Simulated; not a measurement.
# Al2O3 (R-3c): As_O-Ir_Al, q = +1, part 2 of 2

One charge state (+1) of a complex in Al2O3 (R-3c), run in a cell of 80 host atoms with 1 O and 1 Al taken out and 1 As and 1 Ir put in.

Plane-wave PAW DFT, PBEsol; relaxation and single points of a defect supercell at fixed charge in a uniform background.

So far: The starting structure; Relaxation, PBEsol.

**2. Relaxation, PBEsol (continued)**

Level of this step: plane-wave PAW DFT, PBEsol; relaxation of all atoms of a defect supercell at fixed charge in a uniform background; PAW set soft_1.

The steps of the relaxation:

```tsv
step	energy less that of the first step (eV)	largest force component (eV/Å)
1	0.0000	15.2623
2	-7.3620	7.0201
3	-10.8153	2.5677
4	-11.6364	1.7863
5	-11.9067	0.4731
6	-12.0029	0.3202
7	-12.0455	0.3073
8	-12.2095	0.3852
9	-12.3752	0.5870
10	-12.4684	0.5833
11	-12.5406	0.2332
12	-12.5551	0.1373
13	-12.5618	0.1022
14	-12.5637	0.0504
15	-12.5643	0.0168
16	-12.5643	0.0169
```

The atoms that moved most (Å, from the sites as typed, ahead of the random displacement, the mean shift of all atoms taken out):

```tsv
atom	dx	dy	dz	length
Al41	0.382	0.853	-0.400	1.017
As49	-0.051	0.444	0.500	0.671
O50	-0.119	0.316	-0.047	0.341
O58	0.074	-0.177	0.230	0.299
O25	-0.134	-0.083	-0.211	0.263
O46	0.244	0.012	-0.007	0.244
Al54	0.082	-0.116	0.193	0.239
Al52	-0.054	0.172	-0.128	0.221
```

The largest force component ends at 0.0169 eV/Å, within the tolerance of 0.02 eV/Å. The energy fell by 12.56 eV, counted from the randomly displaced start.

Neighbours of the ideal centre at the end:

```tsv
atom	distance (Å)
Ir2	1.024
As49	1.265
O18	2.219
Al53	2.298
O47	2.334
O20	2.356
O26	2.403
O16	2.743
```

Among the atoms that came to bonding distance: O65–As49 2.02 Å (from 2.73).

**3. Levels and charges at this geometry**

The relaxed structure is kept and the sampling changed to a 2×2×2 shifted mesh. This run also reports how far each state near the gap is spread.

The sampling is now a 2×2×2 shifted mesh.

qp1.point/input.yaml reads:

```yaml
crystal:
  checkpoint: "../qp1.relax.run"
  host: checkpoint
total_charge: 1
basis:
  ecutwfc: 420
  xc_grid: 2
hamiltonian:
  xc: pbesol
  pseudopotentials: { kind: paw, paw: { folder: soft_1 }, xc_functional: pbe }
kpoints:
  mp_grid: { grid: [2, 2, 2], shift: [0.5, 0.5, 0.5] }
scf:
  occupations: { method: fermi_dirac, width: 0.01 }
  max_iter: 60
output:
  forces: true
  eigenvalues: true
  charged_corrections:
    epsilon: [3.29, 3.29, 3.26]
    static_epsilon: [9.66, 9.66, 11.75]
    defect_position: [0.525512, 0.35197, 0.449054]
  eigenstates: { localisation: true }
  populations: true
  band_densities: [{ bands: [v1, v1] }, { bands: [c1, c1] }]
  write_density: true
  write_potential: true
  volumetric_format: npy
checkpoint:
  read: "../qp1.relax.run"
  write: "../qp1.point.run"
  compress: false
  write_wavefunctions: false
  write_every: 100000
```

Started as:

```sh
dft run input.yaml --threads 4 --pin off --max-ram 7536MiB --backend cpu --events-out ev --progress --plain --runs-dir out
```

Numbers of over 12 decimals in the logs are rounded to 6 here.

What it wrote:

```text
[...]
crystal.checkpoint: the structure is that of <dir>, a `relax` run, at its step 16: its result, under pbesol at a charge of 1 e; 80 atoms read, 0 with a starting moment; crystal.structure_sha256 for this input is
[...]
Crystal: 80 atoms, lattice volume = 684.717 Å³
Basis set: ecut = 420 eV, 13355 PW (Γ), exchange–correlation on 144×144×144 points (8 copies of the dense FFT grid, shifted against one another)
Bands: 283, of which v1, the nominal top of the filled ones, is band 203 counted from 1 (202 counted from 0)
Symmetry: 1 space group operations
[...]
k-points: 4 of 8 (time reversal used)
[...]
SCF iter   6: F=-59355.650769 eV  HF=-59355.650769 eV  |F-HF|=2.91e-9  |Δ(HF+E_count)|=   1.37e-8  Δρ=6.97e-7  dr2=4.14e-9  ethr=7.22e-12  ⟨swp⟩=9.5  Hψ=7450  notcnv=0
SCF 1 converged in 6 iterations: F = -59355.650769 eV  dr2 = 4.14e-9
[...]
SCF converged after 6 iterations
Free energy (F): -59355.650769 eV
[...]
Internal energy: -59355.650769 eV  (E = F + TS)
E sigma→0 (E₀):  -59355.650769 eV
Fermi energy:    11.741839 eV
[...]
--- Forces (eV/Å), atoms counted from 1 ---
  atom   1  Al     0.00268743     0.00194577     0.00240126
  atom   2  Ir    -0.01754654     0.01604482     0.00215472
  [... 13 atoms left out ...]
  atom  16  O      0.00994915    -0.00128371     0.01271836
  [... 1 atom left out ...]
  atom  18  O      0.00567637     0.00840626    -0.00415371
  [... 1 atom left out ...]
  atom  20  O     -0.02193700     0.01582854     0.00546962
  [... 5 atoms left out ...]
  atom  26  O      0.00889370     0.00062250     0.00358300
  [... 18 atoms left out ...]
  atom  45  O      0.00971051     0.01032074    -0.00623297
  [... 1 atom left out ...]
  atom  47  O     -0.01067583    -0.00774549    -0.00438749
  [... 1 atom left out ...]
  atom  49  As    -0.02497236    -0.02782556    -0.00641251
  [... 3 atoms left out ...]
  atom  53  Al    -0.00178488    -0.00627355     0.01082400
  [... 11 atoms left out ...]
  atom  65  O     -0.00681732     0.01272401     0.01769280
  [... 15 atoms left out ...]
  max |Σ_I F_I| component: 1.01e-5 eV/Å
[...]
F Makov-Payne    = n/a  (the rows are of the electrons' constant alone; dft place-levels tells what screens the charge)
[...]
--- Band table (eV) ---
[...]
[... further k-points left out ...]
--- Löwdin populations: 80 sites ---
  site symbol       q [e]
     0     Al      1.7644
     1     Ir     16.0166
  [... 13 atoms left out ...]
    15      O      6.7640
  [... 1 atom left out ...]
    17      O      6.7158
  [... 1 atom left out ...]
    19      O      6.7248
  [... 5 atoms left out ...]
    25      O      6.7139
  [... 18 atoms left out ...]
    44      O      6.7627
  [... 1 atom left out ...]
    46      O      6.7039
  [... 1 atom left out ...]
    48     As     14.6984
  [... 3 atoms left out ...]
    52     Al      1.7922
  [... 11 atoms left out ...]
    64      O      6.6749
  [... 15 atoms left out ...]
  spilling = 0.007663 (of n_electrons = 406.000000)
--- Band densities, each state counted as filled ---
  window                                       electrons  max residual (eV)  cut levels
  bands: [v1, v1]                               2.000000             3.3e-9           0
  bands: [c1, c1]                               2.000000             3.4e-5           0
```

Wall time 56 s (4 threads of Arm Neoverse V2, shared host); peak memory 3.8 GiB.

Reading the cycles: dr2 is the Hartree energy of the density residual (eV), the measure of convergence; HF is the Harris–Foulkes estimate of the energy, which meets the free energy F at convergence.

Under PBEsol at a 2×2×2 shifted mesh the largest force component on this structure is 0.03 eV/Å.

States next to the filling edge at the first k-point, on the run's own zero (eigenstates.tsv). The participation number counts the atoms that a state is spread over, of 80; bands count from 0.

```tsv
spin	band	energy (eV)	occupation	participation	largest share on	share
both	197	8.278	2.00	6.7	O58	0.35
both	198	9.003	2.00	7.2	Ir2	0.29
both	199	9.110	2.00	4.1	Ir2	0.46
both	200	9.561	2.00	7.2	Ir2	0.25
both	201	9.990	2.00	2.4	Ir2	0.63
both	202	10.724	2.00	6.3	Ir2	0.29
both	203	12.760	0.00	6.2	As49	0.34
both	204	13.505	0.00	3.0	Ir2	0.55
both	205	14.009	0.00	5.8	Ir2	0.37
both	206	14.633	0.00	68.9	Ir2	0.04
both	207	15.951	0.00	59.1	Al41	0.06
```

Under PBEsol at the first k-point of a 2×2×2 shifted mesh, the highest filled state is spread over 6 of 80 atoms, and the lowest empty one, 2.04 eV above it, is spread over 6 of 80 atoms.

Löwdin populations of the atoms near the centre, and their excess over far atoms of the same element, which can also hold differences between inequivalent host sites (the log counts sites from 0):

```tsv
atom	distance from the centre (Å)	electrons	excess
Ir2	1.02	16.017	-
As49	1.26	14.698	-
O18	2.22	6.716	-0.055
Al53	2.30	1.792	0.059
O47	2.33	6.704	-0.067
O20	2.36	6.725	-0.046
O26	2.40	6.714	-0.057
O16	2.74	6.764	-0.007
```

Smooth density of the highest filled band in the ab plane at fractional z = 0.449, through the centre, with atoms of Ir and O and Al and As within 0.45 Å of it.

Ten even steps from '0' (0.00 Å⁻³) to '9' (0.31 Å⁻³), each cell a mean:
```
00000000000000000000000000000
00000000000000000000000000000
00000000000000000000000000000
00000000000000000000000000000
00000000000000000000000000000
00000000000000000000000000000
00000000000000000000000000000
00000000000000000000000000000
00000000000000000000000000000
00000000000000000000000000000
00000000000000000000000000000
00000000010000000000000000000
00000000147111000000000000000
00000000029867200000000000000
00000000002339510000000000000
00000000000002310000100000000
00000000000000000000000000000
00000000000000000000000000000
00000000000000000000000000000
00000000000000000000000000000
00000000000000000000000000000
00000000000000000000000000000
00000000000000000000000000000
00000000000000000000000000000
```
Columns run along a (10.3 Å), rows up along b (10.3 Å). Atoms in or near the plane, at fractional coordinates: Ir at (0.42, 0.43), O at (0.13, 0.27), Al at (0.43, 0.92), O at (0.13, 0.78), Al at (0.92, 0.41), As at (0.67, 0.33), Al at (0.92, 0.92), O at (0.62, 0.78).

Smooth density of the lowest empty band in the ab plane at fractional z = 0.449, through the centre, with atoms of Ir and O and Al and As within 0.45 Å of it.

Values in Å⁻³, 13 rows by 16 columns, each cell a mean:
```
0.00 0.00 0.00 0.00 0.00 0.00 0.00 0.00 0.00 0.00 0.00 0.00 0.00 0.00 0.00 0.00
0.00 0.00 0.00 0.00 0.00 0.00 0.00 0.00 0.00 0.00 0.00 0.00 0.00 0.00 0.00 0.00
0.00 0.00 0.00 0.00 0.00 0.00 0.00 0.00 0.00 0.00 0.01 0.00 0.00 0.00 0.00 0.00
0.00 0.00 0.00 0.00 0.00 0.00 0.00 0.00 0.00 0.00 0.01 0.00 0.00 0.00 0.00 0.00
0.00 0.00 0.00 0.00 0.00 0.00 0.00 0.00 0.00 0.00 0.01 0.00 0.00 0.00 0.00 0.00
0.00 0.00 0.00 0.00 0.02 0.02 0.00 0.00 0.00 0.00 0.01 0.02 0.01 0.00 0.00 0.00
0.00 0.00 0.00 0.00 0.01 0.06 0.03 0.03 0.02 0.03 0.06 0.06 0.00 0.00 0.00 0.00
0.00 0.00 0.00 0.00 0.01 0.05 0.06 0.07 0.02 0.13 0.16 0.05 0.00 0.00 0.00 0.00
0.00 0.00 0.00 0.00 0.00 0.01 0.02 0.09 0.01 0.02 0.02 0.11 0.04 0.00 0.00 0.00
0.00 0.00 0.00 0.00 0.00 0.00 0.00 0.00 0.01 0.09 0.17 0.08 0.02 0.00 0.00 0.00
0.00 0.00 0.00 0.00 0.00 0.00 0.00 0.00 0.01 0.05 0.14 0.15 0.05 0.00 0.00 0.00
0.00 0.00 0.00 0.00 0.00 0.00 0.00 0.00 0.00 0.00 0.02 0.03 0.03 0.01 0.00 0.00
0.00 0.00 0.00 0.00 0.00 0.00 0.00 0.00 0.00 0.00 0.01 0.02 0.00 0.00 0.00 0.00
```
Columns run along a (10.3 Å), rows up along b (10.3 Å). Atoms in or near the plane, at fractional coordinates: Ir at (0.42, 0.43), O at (0.13, 0.27), Al at (0.43, 0.92), O at (0.13, 0.78), Al at (0.92, 0.41), As at (0.67, 0.33), Al at (0.92, 0.92), O at (0.62, 0.78).

Electrostatic potential energy in the ab plane at fractional z = 0.449, through the centre, with atoms of Ir and O and Al and As within 0.45 Å of it. With pseudopotentials it is smooth inside the atoms' cores, unlike the true potential.

Values in eV, 13 rows by 16 columns, each cell a mean:
```
 10  14  12  -2   5  -2   6   1   9  14  13   6   7  -2   7   1
  1   4   9  10  10   6   1   3   0   2   9  10  10   5   1   2
  5 -17 -23   1   3   5   4   3   4 -16 -24   1   4   4   1   3
 10   6  -9   0   7   6   1   8  11   8  -6   2   7   5   0   8
 10   4   6  11  13  12  13  13  11   7   8  12  13  12  13  13
 14   8  -1   8  10   9  11  14  13   9  -1   6  11  11  13  14
 14  13  -2  -2   4 -20 -19   1  12  10  -3 -11   7  -2   0   7
  6  14  13  11   9 -15 -28 -26  -1  -4  -1   4  10  -1  10   3
  0 -10  -5   7   7   6 -10 -20  -4  -1  14   3   6  10   2  -1
  9  -4 -25  -4   4   5   0   8  10   7   0   1   0  13  12  10
 12   9   7   9  11  10   9  11  11   9   9   7   9  13  15  14
 13   8   6  10  12  12  13  14  13   8   6  10  12  13  14  15
 14  13   1  -6   8   3   4  11  14  13  -1  -9   8   2   4  11
```
Columns run along a (10.3 Å; values clipped at the 3rd and 97th percentile), rows up along b (10.3 Å). Atoms in or near the plane, at fractional coordinates: Ir at (0.42, 0.43), O at (0.13, 0.27), Al at (0.43, 0.92), O at (0.13, 0.78), Al at (0.92, 0.41), As at (0.67, 0.33), Al at (0.92, 0.92), O at (0.62, 0.78).

From the caveats of place-levels on the PBEsol run of this state at a 2×2×2 shifted mesh, each cut to its opening words:

- charge +1: it parts from the run at its places by a charge that spreads by about 1.5 Å along one vector (1.4 Å or more is wide), by its potential at epsilon [3.29, 3.29, [...]
- charge +1: its displacements don't fall off away from the defect: farther atoms stand 0.057 Å off the host's places

**4. What came out**

| Property | Result |
| --- | --- |
| charge | +1 |
| total moment | none, the run has no spin polarisation |
| energy gained in the first finished relaxation of this state as set up | 12.56 eV, from the randomly displaced start |
| largest displacement from the ideal sites | 1.02 Å |
| atoms nearest to the centre | Ir 1.02, As 1.26, O 2.22, Al 2.30, O 2.33, O 2.36, O 2.40 Å |
| highest filled state at the first k-point | spread over 6 of 80 atoms |
| lowest empty state at the first k-point | 2.04 eV above it, spread over 6 of 80 atoms |

What this shows: At charge +1 the cell relaxes by 12.56 eV from its start (a figure that depends in part on that start) in its first finished relaxation; after the last one (PBEsol) atoms stand up to 1.02 Å from the ideal sites; at the first k-point the highest filled state is spread over 6 of 80 atoms and the lowest empty one lies 2.04 eV above it. place-levels (PBEsol) holds charge +1 at 0 μB, and puts (+1/0) at 3.57 eV above the valence top, with a gap of 6.04 eV. The energy fell by 12.564 eV from the randomly displaced start; against the sites as typed, Al41 ends farthest off, by 1.02 Å, once the mean shift is taken out. Against a neutral run at the same places, place-levels reads the difference in charge as wide (1.47 Å where it is widest against the cell, wide from 1.36 Å); the carrier so read can be that of either run. What this leaves open: PBEsol makes the gap too small and tends to spread out bound carriers; spin–orbit coupling, which can matter with heavy atoms, is left out.

[Logs are printed without paths, hosts, clocks, repeated set-up lines and the standing remarks that a program may print on its own settings, such as how far it seeks lower states.]

[Hosts, paths, dates, database ids (printed as entryN), source tags and the programs' standing remarks are cut or masked in the printed files.]

[A defect's name tells the site on which it was built; relaxed atoms can leave that site.]

[For some hosts the program warned that the k-mesh of the response run may be too coarse for force constants and the static dielectric constant; such warnings are not shown here.]
